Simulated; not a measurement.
# Collinear magnetic orders of CoSn

A self-consistent run ends on one state, which hangs on the start. Several orders of CoSn are therefore started and their energies compared.

Calculated with an electronic-structure code; PBEsol; plane-wave spin-polarised DFT, collinear, default PAW files, self-consistent single point.

## 1. Starting point

It takes space group P6/mmm (No. 191, hexagonal). The conventional cell has a = 5.246 Å, b = 5.246 Å, c = 4.188 Å, α = 90.00°, β = 90.00°, γ = 120.00°. Nearest to Co lie 6 Sn at 2.58 to 2.62 Å and 4 Co at 2.62 Å. Nearest to Sn lie 6 Co at 2.58 Å. Nearest to Sn lie 6 Co at 2.62 Å. Farther neighbours are not listed.

## 2. Start 1: ferro +++

The first start has every moment pointing the same way.

input.yaml

```yaml
crystal:
  lattice:
    - [5.2460399276, 0.0, 0.0]
    - [-2.6230199638, 4.5432038466, 0.0]
    - [0.0, 0.0, 4.1875903]
  atoms:
    - { symbol: Co, position: [0.0, 0.5, 0.0], spin: 2.0 }
    - { symbol: Co, position: [0.5, 0.5, 0.0], spin: 2.0 }
    - { symbol: Co, position: [0.5, 0.0, 0.0], spin: 2.0 }
    - { symbol: Sn, position: [0.66666667, 0.33333333, 0.5] }
    - { symbol: Sn, position: [0.33333333, 0.66666667, 0.5] }
    - { symbol: Sn, position: [0.0, 0.0, 0.0] }
magnetization:
  spin_polarized: true
kpoints:
  mp_grid: { grid: [8, 8, 10] }
hamiltonian:
  xc: pbesol
scf:
  occupations: { method: fermi_dirac, width: 0.1 }
  lower_state_search: "off"
checkpoint:
  write: ground.run
  compress: false
  write_wavefunctions: false
  write_every: 100000
```

Started as:

```console
> dft run input.yaml --threads 4 --pin off --max-ram 15360MiB --backend cpu --events-out ev --progress --plain --runs-dir out
```

Numbers of over 12 decimals in the logs are rounded to 6 here.

What it wrote:

```text
Engine: dft, aarch64-unknown-linux-gnu
Pseudopotentials: kind: paw
Pseudopotential: Co, paw, valence charge 17, recommended cutoff 420 eV (normal), Co.paw
Pseudopotential: Sn, paw, valence charge 14, recommended cutoff 420 eV (normal), Sn.paw
Functional definition: PBEsol
  exchange = pbesol_x
  correlation = pbesol_c
Crystal: 6 atoms, lattice volume = 99.806 Å³
Basis set: ecut = 420 eV, 1939 PW (Γ)
Bands: 60, of which v1, the nominal top of the filled ones, is band 47 counted from 1 (46 counted from 0)
Symmetry: 24 space group operations
Space group: P6/mmm (ITA 191), of the structure as read, at distance tolerance 4.6e-5 Å
Magnetic group: BNS 191.233 (UNI 1463), of the structure as read, at distance tolerance 4.6e-5 Å
k-points: 60 of 640
Non-local potential: Co, projectors of the file, l = 0: 3, l = 1: 2, l = 2: 3, l = 3: 1
Non-local potential: Sn, projectors of the file, l = 0: 2, l = 1: 2, l = 2: 2, l = 3: 2
PAW form: soft (Blöchl's): semilocal exchange-correlation on the pseudo side does not see the compensation charge
PAW frozen core: Co, regenerated for the run's functional, and the local potential with it (the file was generated under x = pbe(κ = 0.804, μ = 0.219515), c = pbe(β = 0.066725))
PAW frozen core: Sn, regenerated for the run's functional, and the local potential with it (the file was generated under x = pbe(κ = 0.804, μ = 0.219515), c = pbe(β = 0.066725))
PAW one-centre angular grid: Co, 590 points (default); XC on 64 Gauss nodes
PAW one-centre angular grid: Sn, 590 points (default); XC on 64 Gauss nodes
Initial density: superposition of atomic densities (chi_scale 0.1, normalization cell)
Starting moments: Σ|m| = 6 μB on 3 of 6 sites
Initial wavefunctions: pseudopotential atomic-orbital guess
Functional: x = pbesol(κ = 0.804, μ = 0.123457), c = pbesol(β = 0.046)
SCF iter   1: F=—  HF=-33133.419496 eV  |F-HF|=—  |Δ(HF+E_count)|=         —  Δρ=1.77e-1 (↑3.09e-2 ↓1.77e-1)  dr2=3.67e1  dr2_m=8.37e0  M=1.561 μB ∫|m|=2.157 μB  β_m=0.30  ethr=3.10e-3  ⟨swp⟩=7.8  Hψ=29524  notcnv=0  defer=68
preconditioner: auto → Kerker (q_TF=auto, 2.696 Å⁻¹)  [metal: Δε(μ)=0.028 eV  Ē_g=15.568 eV  σ=0.100 eV  W_gap=0.07  n_scr=26 (ndim 8)  ℏωp=30.9 eV  f_vac=0.000  D(μ)=3.23/eV (n_scr^D=26)]
spin=Collinear: Kerker preconditioning applied to the charge; magnetization (m = ρ↑ − ρ↓) channel mixes plain (no charge-response kernel on spin).
SCF iter   2: F=—  HF=-33130.738349 eV  |F-HF|=—  |Δ(HF+E_count)|=    2.68e0  Δρ=8.39e-2 (↑8.39e-2 ↓3.82e-2)  dr2=4.99e0  dr2_m=2.57e0  M=2.085 μB ∫|m|=2.735 μB  β_m=0.30  ethr=3.10e-3  ⟨swp⟩=3.0  Hψ=15986  notcnv=0  defer=466
SCF iter   3: F=—  HF=-33130.122683 eV  |F-HF|=—  |Δ(HF+E_count)|=   6.16e-1  Δρ=5.58e-2 (↑4.69e-2 ↓5.58e-2)  dr2=4.62e0  dr2_m=2.11e0  M=1.709 μB ∫|m|=2.340 μB  β_m=0.30  ethr=3.10e-3  ⟨swp⟩=2.1  Hψ=11019  notcnv=0  defer=412
SCF iter   4: F=—  HF=-33129.130431 eV  |F-HF|=—  |Δ(HF+E_count)|=   9.92e-1  Δρ=4.16e-2 (↑4.16e-2 ↓1.02e-2)  dr2=1.58e0  dr2_m=5.01e-1  M=2.144 μB ∫|m|=2.675 μB  β_m=0.30  ethr=3.10e-3  ⟨swp⟩=4.0  Hψ=14389  notcnv=0  defer=412
SCF iter   5: F=—  HF=-33129.029499 eV  |F-HF|=—  |Δ(HF+E_count)|=   1.01e-1  Δρ=3.09e-2 (↑3.09e-2 ↓2.69e-2)  dr2=1.50e-1  dr2_m=7.51e-1  M=1.680 μB ∫|m|=2.264 μB  β_m=0.30  ethr=1.70e-3  ⟨swp⟩=2.1  Hψ=9272  notcnv=0  defer=405
SCF iter   6: F=—  HF=-33129.040731 eV  |F-HF|=—  |Δ(HF+E_count)|=   1.12e-2  Δρ=2.69e-2 (↑2.69e-2 ↓2.18e-2)  dr2=1.32e-1  dr2_m=5.29e-1  M=1.584 μB ∫|m|=2.117 μB  β_m=0.30  ethr=1.61e-4  ⟨swp⟩=2.1  Hψ=13609  notcnv=0  defer=405
SCF iter   7: F=—  HF=-33129.082491 eV  |F-HF|=—  |Δ(HF+E_count)|=   4.18e-2  Δρ=3.26e-2 (↑2.03e-2 ↓3.26e-2)  dr2=1.72e-1  dr2_m=6.34e-1  M=1.251 μB ∫|m|=1.798 μB  β_m=0.30  ethr=1.41e-4  ⟨swp⟩=2.1  Hψ=10494  notcnv=0  defer=412
SCF iter   8: F=—  HF=-33129.112871 eV  |F-HF|=—  |Δ(HF+E_count)|=   3.04e-2  Δρ=2.75e-2 (↑2.02e-2 ↓2.75e-2)  dr2=5.22e-2  dr2_m=5.18e-1  M=1.099 μB ∫|m|=1.607 μB  β_m=0.30  ethr=1.41e-4  ⟨swp⟩=2.1  Hψ=8927  notcnv=0  defer=412
SCF iter   9: F=—  HF=-33129.148406 eV  |F-HF|=—  |Δ(HF+E_count)|=   3.55e-2  Δρ=2.56e-2 (↑1.90e-2 ↓2.56e-2)  dr2=5.46e-2  dr2_m=4.52e-1  M=0.934 μB ∫|m|=1.412 μB  β_m=0.30  ethr=5.61e-5  ⟨swp⟩=1.0  Hψ=6782  notcnv=0  defer=412
SCF iter  10: F=—  HF=-33129.179323 eV  |F-HF|=—  |Δ(HF+E_count)|=   3.09e-2  Δρ=2.70e-2 (↑2.70e-2 ↓8.69e-3)  dr2=3.56e-1  dr2_m=2.72e-1  M=0.930 μB ∫|m|=1.337 μB  β_m=0.30  ethr=5.61e-5  ⟨swp⟩=2.0  Hψ=13567  notcnv=0  defer=412
[...]
spin-set hold released at iteration 14 (site moments contracting): the magnetisation degrees of freedom join the quasi-Newton model from the next iteration; the mixer history was flushed
[...]
SCF iter  16: F=—  HF=-33129.267397 eV  |F-HF|=—  |Δ(HF+E_count)|=   2.29e-2  Δρ=7.64e-3 (↑7.64e-3 ↓4.70e-3)  dr2=5.58e-3  dr2_m=3.48e-2  M=0.246 μB ∫|m|=0.398 μB  β_m=0.45  ethr=3.32e-8  ⟨swp⟩=3.8  Hψ=17948  notcnv=0  defer=409
SCF iter  17: F=—  HF=-33129.276546 eV  |F-HF|=—  |Δ(HF+E_count)|=   9.15e-3  Δρ=7.35e-4 (↑7.35e-4 ↓6.73e-4)  dr2=2.84e-4  dr2_m=4.15e-4  M=0.000 μB ∫|m|=0.016 μB  β_m=0.47  ethr=3.32e-8  ⟨swp⟩=4.0  Hψ=18537  notcnv=0  defer=410
SCF iter  18: F=—  HF=-33129.276789 eV  |F-HF|=—  |Δ(HF+E_count)|=   2.43e-4  Δρ=4.51e-4 (↑4.51e-4 ↓3.75e-4)  dr2=7.51e-5  dr2_m=1.25e-4  M=0.013 μB ∫|m|=0.026 μB  β_m=0.74  ethr=3.32e-8  ⟨swp⟩=2.0  Hψ=13533  notcnv=0  defer=412
SCF iter  19: F=—  HF=-33129.276986 eV  |F-HF|=—  |Δ(HF+E_count)|=   1.97e-4  Δρ=2.09e-4 (↑2.09e-4 ↓1.88e-4)  dr2=7.90e-5  dr2_m=6.84e-6  M=0.003 μB ∫|m|=0.006 μB  β_m=0.77  ethr=3.32e-8  ⟨swp⟩=2.1  Hψ=12469  notcnv=0  defer=412
SCF iter  20: F=—  HF=-33129.276990 eV  |F-HF|=—  |Δ(HF+E_count)|=   4.61e-6  Δρ=8.19e-5 (↑8.03e-5 ↓8.19e-5)  dr2=2.09e-5  dr2_m=4.12e-7  M=0.001 μB ∫|m|=0.001 μB  β_m=0.88  ethr=3.32e-8  ⟨swp⟩=2.0  Hψ=12275  notcnv=0  defer=412
SCF iter  21: F=—  HF=-33129.276991 eV  |F-HF|=—  |Δ(HF+E_count)|=   2.24e-7  Δρ=7.10e-5 (↑7.00e-5 ↓7.10e-5)  dr2=1.52e-5  dr2_m=1.17e-7  M=0.000 μB ∫|m|=0.001 μB  β_m=0.88  ethr=2.25e-8  ⟨swp⟩=1.0  Hψ=6786  notcnv=0  defer=412
SCF iter  22: F=—  HF=-33129.276989 eV  |F-HF|=—  |Δ(HF+E_count)|=   1.29e-6  Δρ=1.20e-5 (↑1.20e-5 ↓5.20e-6)  dr2=1.15e-7  dr2_m=3.10e-8  M=0.000 μB ∫|m|=0.000 μB  β_m=0.94  ethr=1.64e-8  ⟨swp⟩=1.9  Hψ=7198  notcnv=0  defer=412
iter 23 did not close the SCF: its close was put off for a magnetic moment that had not settled (scf_convergence_deferred on its scf_iter line)
SCF iter  23: F=-33129.276989 eV  HF=-33129.276989 eV  |F-HF|=1.82e-8  |Δ(HF+E_count)|=   5.41e-8  Δρ=2.73e-6 (↑2.46e-6 ↓2.73e-6)  dr2=2.85e-8  dr2_m=1.19e-9  M=0.000 μB ∫|m|=0.000 μB  β_m=0.97  ethr=1.08e-10  ⟨swp⟩=2.7  Hψ=13535  notcnv=0
SCF iter  24: F=-33129.276989 eV  HF=-33129.276989 eV  |F-HF|=1.16e-9  |Δ(HF+E_count)|=  2.18e-11  Δρ=8.70e-7 (↑8.70e-7 ↓7.96e-7)  dr2=3.29e-9  dr2_m=7.38e-12  M=0.000 μB ∫|m|=0.000 μB  ethr=3.07e-11  ⟨swp⟩=1.0  Hψ=16385  notcnv=0
WARN: the starting moments were not kept: the SCF closed with an absolute magnetisation of 6.4e-6 μB, where they sum to 6 μB in size (3 sites). That is at most 0.1 of that sum. Measured as dr2_m measures the in/out step, that magnetisation stands 1.8e-11 eV from none, at or under the dr2_threshold of 1.0e-7 eV: it is no larger than a step whose dr2_m would equal this threshold. The system may hold no moment; this SCF [...]
SCF 1 converged in 24 iterations: F = -33129.276989 eV  dr2 = 3.29e-9
  greatest PAW one-centre occupation: 1.001 electrons in one spin orbital (limit 2), on the Co atom at site 2 (counted from 0), in its partial waves of l = 1
SCF converged after 24 iterations
Magnetization: 0.0000 μB (46.5000 up, 46.5000 down)
Absolute magnetization: 0.0000 μB (∫|ρ↑−ρ↓|, with the PAW one-centre terms)
Spin contamination: 0.0000 ħ² per cell (⟨S²⟩ above its minimum at these occupations)
Per-site moments (μB) at R_I (Å): [(1.5898798933307041e-6, 1.065927), (1.5898798932443538e-6, 1.065927), (1.5898798934530009e-6, 1.065927), (-8.831168503956155e-8, 1.065927), (-8.831168472999256e-8, 1.065927), (-1.538609003063015e-7, 1.081996)]
Free energy (F): -33129.276989 eV
Harris-Foulkes:  -33129.276989 eV  (|F-HF|=1.16e-9)
Internal energy: -33129.143334 eV  (E = F + TS)
E sigma→0 (E₀):  -33129.210162 eV
Entropy (-TS):   -0.133655 eV (-22.276 meV/atom)
Fermi energy:    15.025465 eV
--- Per-component energies (eV) ---
  E_band       = -957.324413
  E_kinetic    = 1936.430029
  E_local      = -13285.993660  (includes V_loc(G=0)·N_el)
  E_nonlocal   = 1292.400637
  E_hartree    = 6281.771225
  E_xc         = -1612.035364
  E_vxc        = -906.587245  (∫ρ·V_xc dr)
  E_paw        = -16661.699898  (= ΣΔE_a)
  E_vpaw       = -2557.116359  (= ΣTr[D̂ρ^β])
  E_aug_tail   = 0.000164  (compensation charges beyond the density's cutoff)
  E_ewald      = -11081.436245
  E_core_change = 1.419777  (= ΣΔE_core)
  E_smearing   = -0.133655  (= −TS)
  E_closure    = -0.000000  (closes the sum)
  Σ components = -33129.276989   (vs F -33129.276989, Δ=0.00e0)
```

The job ended after 21 s (4 threads of Arm Neoverse V2, shared host; peak memory 0.77 GiB).

In the SCF lines HF is the Harris–Foulkes energy and dr2 the Hartree energy of the density residual, in eV; the loop may stop once dr2 is under the threshold and the program's other checks hold. Hψ counts applications of the Hamiltonian.

The site moment vanishes on all atoms.

The run ends non-magnetic by the rule used here (no moment over 0.15 μB; the largest is 0.000).

## 3. Start 2: antiferro q=(0,0,1/2) +−+−+−

Wavevectors q are in fractions of the reciprocal vectors of the first cell as typed.

Opposed moments come next; the k mesh has the same density, so that energies compare.

This order needs a doubled cell of 12 atoms.

input.yaml, the sections that differ from step 2:

```yaml
crystal:
  lattice:
    - [5.2460399276, 0.0, 0.0]
    - [-2.6230199638, 4.5432038466, 0.0]
    - [0.0, 0.0, 8.3751806]
  atoms:
    - { symbol: Co, position: [0.0, 0.5, 0.0], spin: 2.0 }
    - { symbol: Co, position: [0.0, 0.5, 0.5], spin: -2.0 }
    - { symbol: Co, position: [0.5, 0.5, 0.0], spin: 2.0 }
    - { symbol: Co, position: [0.5, 0.5, 0.5], spin: -2.0 }
    - { symbol: Co, position: [0.5, 0.0, 0.0], spin: 2.0 }
    - { symbol: Co, position: [0.5, 0.0, 0.5], spin: -2.0 }
    - { symbol: Sn, position: [0.66666667, 0.33333333, 0.25] }
    - { symbol: Sn, position: [0.66666667, 0.33333333, 0.75] }
    - { symbol: Sn, position: [0.33333333, 0.66666667, 0.25] }
    - { symbol: Sn, position: [0.33333333, 0.66666667, 0.75] }
    - { symbol: Sn, position: [0.0, 0.0, 0.0] }
    - { symbol: Sn, position: [0.0, 0.0, 0.5] }
kpoints:
  mp_grid: { grid: [8, 8, 5] }
# magnetization, hamiltonian, scf, checkpoint: as in step 2
```

What it wrote:

```text
[...]
Crystal: 12 atoms, lattice volume = 199.613 Å³
Basis set: ecut = 420 eV, 3933 PW (Γ)
Bands: 119, of which v1, the nominal top of the filled ones, is band 93 counted from 1 (92 counted from 0)
[... 1 set-up line as in the run before ...]
[...]
k-points: 30 of 320
[...]
Starting moments: Σ|m| = 12 μB on 6 of 12 sites
Starting magnetic order: antiferromagnet; a translation exchanges its spin sublattices: spin-degenerate at every k-point
[...]
SCF iter   1: F=—  HF=-66266.792137 eV  |F-HF|=—  |Δ(HF+E_count)|=         —  Δρ=1.27e-1 (↑1.27e-1 ↓1.27e-1)  dr2=7.22e1  dr2_m=1.67e1  M=0.000 μB ∫|m|=4.375 μB  β_m=0.30  ethr=3.10e-3  ⟨swp⟩=5.0  Hψ=12841  notcnv=0  defer=124
[...]
SCF iter  24: F=-66258.553979 eV  HF=-66258.553979 eV  |F-HF|=3.28e-8  |Δ(HF+E_count)|=   6.73e-8  Δρ=2.74e-6 (↑2.74e-6 ↓2.74e-6)  dr2=4.96e-8  dr2_m=1.70e-10  M=0.000 μB ∫|m|=0.000 μB  ethr=5.38e-11  ⟨swp⟩=2.0  Hψ=9605  notcnv=0
[...]
SCF 1 converged in 24 iterations: F = -66258.553979 eV  dr2 = 4.96e-8
[...]
SCF converged after 24 iterations
Magnetization: 0.0000 μB (93.0000 up, 93.0000 down)
Absolute magnetization: 0.0000 μB (∫|ρ↑−ρ↓|, with the PAW one-centre terms)
[...]
Per-site moments (μB) at R_I (Å): [(-4.041948781374194e-6, 1.065927), (4.041948781374194e-6, 1.065927), (-4.041948781374191e-6, 1.065927), (4.041948781374191e-6, 1.065927), (-4.0419487813741955e-6, 1.065927), (4.0419487813741955e-6, 1.065927), (0, 1.065927), (0, 1.065927), (0, 1.065927), (0, 1.065927), (2.1252091000181637e-7, 1.081996), (-2.1252091000181637e-7, 1.081996)]
Free energy (F): -66258.553979 eV
[...]
Internal energy: -66258.286676 eV  (E = F + TS)
E sigma→0 (E₀):  -66258.420327 eV
Entropy (-TS):   -0.267303 eV (-22.275 meV/atom)
Fermi energy:    15.025435 eV
[...]
```

It took 18 s on 4 threads; peak memory 1.4 GiB.

The site moment vanishes on all atoms.

The run ends non-magnetic by the rule used here (no moment over 0.15 μB; the largest is 0.000).

## 4. Results

| Property | Result |
| --- | --- |
| lowest state found | non-magnetic |
| starts that kept a moment | 0 of 2 |

None of the 2 starts keeps a moment, so these runs find no magnetism at this level; orders in larger cells may still exist. The runs' energies spread over under 0.001 meV an atom.

What this leaves open: Only free energies at a smearing of 0.1 eV are compared; with states at the Fermi level the differences shift at zero width. Only 1 distinct end states were reached, which is no proof of the ground state: further patterns and wavevectors are not in the ranking. The cell is a computed entry of a database, at its computed volume; whether it is the phase that this substance takes at low temperature was not checked, so the results belong to this structure alone. The program's own search for lower states was off in the run that this rests on.

[Logs and program files are shortened in this print: banners, set-up blocks, solver, clock and traceback lines can be left out without a mark of their own.]

[Logs are printed without paths, hosts, clocks, repeated set-up lines and the standing remarks that a program may print on its own settings, such as how far it seeks lower states.]

[Hosts, paths, dates, database ids (printed as entryN), source tags and the programs' standing remarks are cut or masked in the printed files.]

[Where a cell is said to come from a database of computed structures, the database is the Materials Project.]
